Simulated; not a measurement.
# The substitutional impurity K_B in BP (F-43m) at charge −1, part 2 of 2

Aim: the structure, spin and electronic states of K_B in BP (F-43m) with charge −1. The model is a cell of 54 host atoms with 1 B taken out and 1 K put in.

Plane-wave PAW DFT, r2SCAN; relaxation and single points of a defect supercell at fixed charge in a uniform background.

So far: Set-up; Relaxation, r2SCAN.

## Step 3: Single point

Level of this step: plane-wave PAW DFT, r2SCAN; single point of a charged defect supercell on the structure relaxed with r2SCAN; PAW set soft_1.

This run also reports how far each state near the gap is spread, and the spin density at the nuclei.

qm1_M1.point/input.yaml

```yaml
crystal:
  checkpoint: "../qm1_M1.relax.run"
  host: checkpoint
total_charge: -1
basis:
  ecutwfc: 500
  xc_grid: 2
hamiltonian:
  xc: r2scan
  pseudopotentials: { kind: paw, paw: { folder: soft_1 } }
kpoints:
  mp_grid: { grid: [2, 2, 2], shift: [0.5, 0.5, 0.5] }
magnetization:
  spin_polarized: true
  initial_magnetization: 1
  spin_locking: { lock_magnetization: hard }
scf:
  occupations: { method: fixed }
  max_iter: 80
output:
  forces: true
  eigenvalues: true
  charged_corrections:
    epsilon: 9.31
    static_epsilon: 9.42
    defect_position: [0.666667, 0.333333, 0.666667]
  eigenstates: { localisation: true }
  populations: true
  efg: {}
checkpoint:
  read: "../qm1_M1.relax.run"
  write: "../qm1_M1.point.run"
  compress: false
  write_wavefunctions: false
  write_every: 100000
```

On the command line:

```bash
> dft run input.yaml --threads 4 --pin off --max-ram 7536MiB --backend cpu --events-out ev --progress --plain --runs-dir out
```

Numbers of over 12 decimals in the logs are rounded to 6 here.

The program printed:

```text
[...]
crystal.checkpoint: the structure is that of <dir>, a `relax` run, at its step 12: its result, under r2scan at a charge of -1 e; 54 atoms read, 0 with a starting moment; crystal.structure_sha256 for this input is
[...]
Crystal: 54 atoms, lattice volume = 630.129 Å³
Basis set: ecut = 500 eV, 16049 PW (Γ), exchange–correlation on 144×144×144 points (8 copies of the dense FFT grid, shifted against one another)
Bands: 166, of which v1, the nominal top of the filled ones, is band 112 counted from 1 (111 counted from 0)
Symmetry: 1 space group operations
[...]
k-points: 4 of 8 (time reversal used)
[...]
Stability of the state it starts from, as read at its close in the collinear treatment: not read, because the mixer in use, unlike msr1, does not test its closes by its own steps (another_mixer); its run was given moments
Starting moments: Σ|m| = 1 μB on 54 of 54 sites; this step starts from the density that it was given
[...]
SCF iter   1: F=—  HF=-26117.086059 eV  |F-HF|=—  |Δ(HF+E_count)|=         —  Δρ=1.89e-7 (↑1.71e-7 ↓1.89e-7)  dr2=6.37e-10  dr2_τ=5.10e-12  dr2_m=9.64e-12  M=1.000 μB ∫|m|=1.094 μB  β_m=1.20  ethr=1.00e-12  ⟨swp⟩=3.9  Hψ=3117  notcnv=0
[...]
SCF iter   2: F=-26117.086059 eV  HF=-26117.086059 eV  |F-HF|=3.64e-11  |Δ(HF+E_count)|=  1.31e-10  Δρ=1.34e-7 (↑1.33e-7 ↓1.34e-7)  dr2=3.90e-10  dr2_τ=2.71e-12  dr2_m=1.67e-13  M=1.000 μB ∫|m|=1.094 μB  ethr=1.00e-12  ⟨swp⟩=1.5  Hψ=1365  notcnv=0
SCF 1 converged in 2 iterations: F = -26117.086059 eV  dr2 = 3.90e-10
[...]
this state was not tested for a lower state beside it, because the mixer in use, unlike msr1, does not test its closes by its own steps (another_mixer; see scf.mixing.algorithm and scf.lower_state_search)
SCF converged after 2 iterations
Magnetization: 1.0000 μB (112.0000 up, 111.0000 down)
Absolute magnetization: 1.0963 μB (∫|ρ↑−ρ↓|, with the PAW one-centre terms)
[...]
Per-site moments (μB) at R_I (Å): [(-0.000157748, 0.809872), (0.013911, 0.799375), (0.00033574, 0.809496), [... 51 left out ...]
Free energy (F): -26117.086059 eV
[...]
Internal energy: -26117.086059 eV  (E = F + TS)
E sigma→0 (E₀):  -26117.086059 eV
Fermi energy:    10.324500 (↑ 10.262324, ↓ 10.324500) eV
[...]
--- Forces (eV/Å), atoms counted from 1 ---
  atom   1  B      0.00156880    -0.00237987     0.00117801
  atom   2  P      0.00551997    -0.00367771     0.00281587
  [... 2 atoms left out ...]
  atom   5  B     -0.00085580     0.00493432     0.00252445
  [... 16 atoms left out ...]
  atom  22  P     -0.00657362    -0.00039110    -0.00447835
  [... 1 atom left out ...]
  atom  24  P      0.00044127     0.00899070    -0.00831092
  atom  25  B      0.00342552     0.00010949     0.00908162
  [... 2 atoms left out ...]
  atom  28  P      0.00117890    -0.00195804     0.00437332
  [... 6 atoms left out ...]
  atom  35  B     -0.00013245    -0.00230508     0.00308689
  [... 4 atoms left out ...]
  atom  40  P     -0.00129686     0.00053542     0.00227994
  [... 6 atoms left out ...]
  atom  47  K     -0.00246601    -0.00139786     0.00325000
  [... 3 atoms left out ...]
  atom  51  B     -0.00360857     0.00415061    -0.00415780
  [... 1 atom left out ...]
  atom  53  B     -0.00463960     0.00435054    -0.00422961
  [... 1 atom left out ...]
  max |Σ_I F_I| component: 5.82e-3 eV/Å
--- PAW observables at the nuclei: V_zz in 10²¹ V/m², potentials from the cell's mean, atoms counted from 1 ---
  [... 8 lines on atoms farther from the defect left out ...]
  atom   5  B  V_zz =    -0.222542   η = 0.9401   by run symmetry: allowed
            electrostatic potential = -325.999516 V   contact ρ = 485.053552 e/Å³   contact ρ_s (e/Å³): all electrons -0.008377, valence -0.003835
  [... 32 lines on atoms farther from the defect left out ...]
  atom  22  P  V_zz =    -5.891415   η = 0.1944   by run symmetry: allowed
[...]
atom  24  P  V_zz =    -5.588884   η = 0.2069   by run symmetry: allowed
[...]
atom  25  B  V_zz =    -0.252330   η = 0.9930   by run symmetry: allowed
[...]
atom  28  P  V_zz =    -9.385839   η = 0.0792   by run symmetry: allowed
[...]
atom  35  B  V_zz =    +0.248951   η = 0.9670   by run symmetry: allowed
[...]
atom  40  P  V_zz =    -5.378886   η = 0.3429   by run symmetry: allowed
[...]
atom  47  K  V_zz =    -2.792059   η = 0.1545   by run symmetry: allowed
[...]
atom  51  B  V_zz =    -0.368346   η = 0.9099   by run symmetry: allowed
[...]
atom  53  B  V_zz =    -0.367045   η = 0.7575   by run symmetry: allowed
[...]
--- Charged-cell corrections in eV (Makov–Payne, q = -1.000 e, ε = 9.310 of the electrons, 9.420 with the ions) ---
[...]
E_corr1          = +0.260537  (monopole, q²α_M/2εL)
  F Makov-Payne    = n/a  (the rows are of the electrons' constant alone; dft place-levels tells what screens the charge)
[...]
--- Band table (eV; the first three rows and the last of 8) ---
[...]
[... further k-points left out ...]
--- Löwdin populations: 54 sites ---
  site symbol       q [e]    m [muB]
     0      B      3.6509     0.0000
     1      P      4.2471     0.0092
  [... 2 atoms left out ...]
     4      B      3.6690     0.0010
  [... 16 atoms left out ...]
    21      P      4.6065     0.1051
  [... 1 atom left out ...]
    23      P      4.6007     0.1462
    24      B      3.6949     0.0349
  [... 2 atoms left out ...]
    27      P      4.7851     0.0572
  [... 6 atoms left out ...]
    34      B      3.6543     0.0261
  [... 4 atoms left out ...]
    39      P      4.6614     0.2637
  [... 6 atoms left out ...]
    46      K      8.1629     0.0099
  [... 3 atoms left out ...]
    50      B      3.6744     0.0105
  [... 1 atom left out ...]
    52      B      3.6775     0.0096
  [... 1 atom left out ...]
  spilling = 0.009612 (of n_electrons = 223.000000)
```

The job ended after 54 s (4 threads of Arm Neoverse V1, shared host; peak memory 3 GiB; 3.5 min of CPU time).

From eigenstates.tsv, first k-point; energies on the run's zero. The participation number counts the atoms that a state is spread over, of 54; bands count from 0.

```tsv
spin	band	energy (eV)	occupation	participation	largest share on	share
down	105	8.266	1.00	33.6	P28	0.09
down	106	8.354	1.00	39.4	P22	0.06
down	107	8.762	1.00	45.7	P40	0.04
down	108	8.879	1.00	46.8	P24	0.05
down	109	9.791	1.00	14.2	P22	0.21
down	110	10.054	1.00	17.1	P24	0.18
down	111	10.439	0.00	12.3	P40	0.24
down	112	11.282	0.00	50.3	P18	0.03
down	113	11.308	0.00	49.6	P18	0.03
down	114	11.383	0.00	47.8	P14	0.04
down	115	11.551	0.00	43.5	P48	0.04
up	106	8.298	1.00	40.7	P22	0.05
up	107	8.713	1.00	44.5	P28	0.04
up	108	8.829	1.00	45.4	P24	0.06
up	109	9.605	1.00	13.7	P22	0.22
up	110	9.859	1.00	17.3	P24	0.18
up	111	10.131	1.00	12.4	P40	0.22
up	112	11.262	0.00	50.8	P18	0.03
up	113	11.285	0.00	50.0	P24	0.03
up	114	11.356	0.00	48.2	P14	0.04
up	115	11.532	0.00	43.6	P48	0.04
up	116	11.600	0.00	41.8	P48	0.04
```

Under r2SCAN at the first k-point of a 2×2×2 shifted mesh, the highest filled state is spin up, spread over 12 of 54 atoms, and the lowest empty one, 0.31 eV above it, is spin down, spread over 12 of 54 atoms.

Löwdin populations of the atoms near the centre, and their excess over far atoms of the same element, which can also hold differences between inequivalent host sites (the log counts sites from 0):

```tsv
atom	distance from the centre (Å)	electrons	excess
K47	0.76	8.163	-
P28	2.02	4.785	0.504
P40	2.28	4.661	0.381
P24	2.80	4.601	0.320
P22	2.82	4.607	0.326
B5	3.20	3.669	0.022
B51	3.20	3.674	0.027
B53	3.20	3.678	0.030
```

The largest moments in the atoms' spheres: P40 0.08, P24 0.05, P22 0.03, K47 0.02, B45 0.02, P28 0.02 μB.

Isotropic hyperfine couplings from the contact spin densities (Fermi contact term with core polarisation, no dipolar part), the largest:

```tsv
atom	isotope	distance from the centre (Å)	contact spin density (e/Å³)	A (MHz)
P24	31P	2.80	0.936	251.1
P22	31P	2.82	0.707	189.7
P40	31P	2.28	0.625	167.8
P28	31P	2.02	0.248	66.4
P34	31P	4.89	0.163	43.9
P20	31P	4.93	0.146	39.1
P32	31P	4.89	0.136	36.5
P16	31P	4.94	0.125	33.7
P2	31P	4.93	0.0958	25.7
P4	31P	4.93	0.0790	21.2
```

From the caveats of place-levels on the r2SCAN run of this state at a 2×2×2 shifted mesh, each cut to its opening words:

- charge −1 (1 μB): it parts from the run at its places by a charge that spreads by about 2 Å along one vector (1.4 Å or more is wide), by its potential at epsilon 9.31, taken for [...]
- charge −1 (1 μB): its alignment with the host at atomic sites is doubtful: the mean over the far sites moves by +0.1104 eV from their farther parts to their nearer, more than [...]
- charge −1 (1 μB): flagged: stability check not made

## Step 4: What came out

| Item | Value |
| --- | --- |
| charge | −1 |
| total moment | 1.00 μB, locked in the input |
| energy gained in the first finished relaxation of this state as set up | 13.55 eV, from the randomly displaced start |
| largest displacement from the ideal sites | 0.86 Å |
| neighbours of K47 | P 2.50, P 2.50, P 2.59, B 2.68, P 2.69, B 2.69 Å |
| correction by place-levels, image charge and alignment (r2SCAN) | 0.01 eV |
| move of K47 off its site | 0.76 Å |
| highest filled state at the first k-point | spin up, spread over 12 of 54 atoms |
| lowest empty state at the first k-point | 0.31 eV above it, spin down, spread over 12 of 54 atoms |
| largest contact hyperfine coupling | 251 MHz (31P, P24) |

**Reading.** At charge −1 the cell relaxes by 13.55 eV from its start (a figure that depends in part on that start) in its first finished relaxation; after the last one (r2SCAN) atoms stand up to 0.86 Å from the ideal sites; at the first k-point the highest filled state is spread over 12 of 54 atoms and the lowest empty one lies 0.31 eV above it. place-levels (r2SCAN) holds charge −1 at 1 μB, and puts (0/−1) at 1.07 eV and (−1/−2) at 1.46 eV (with band filling) above the valence top, with a gap of 1.41 eV. The energy fell by 13.546 eV from the randomly displaced start; against the sites as typed, P22 ends farthest off, by 0.86 Å, once the mean shift is taken out. K47 ends 0.76 Å from where it was put, so the defect's name tells the start alone. Against a neutral run at the same places, place-levels reads the difference in charge as wide (1.96 Å where it is widest against the cell, wide from 1.36 Å); the carrier so read can be that of either run. What this leaves open: r2SCAN makes the gap too small and tends to spread out bound carriers.

[Logs are printed without paths, hosts, clocks, repeated set-up lines and the standing remarks that a program may print on its own settings, such as how far it seeks lower states.]

[Hosts, paths, dates, database ids (printed as entryN), source tags and the programs' standing remarks are cut or masked in the printed files.]

[A defect's name tells the site on which it was built; relaxed atoms can leave that site.]

[For some hosts the program warned that the k-mesh of the response run may be too coarse for force constants and the static dielectric constant; such warnings are not shown here.]
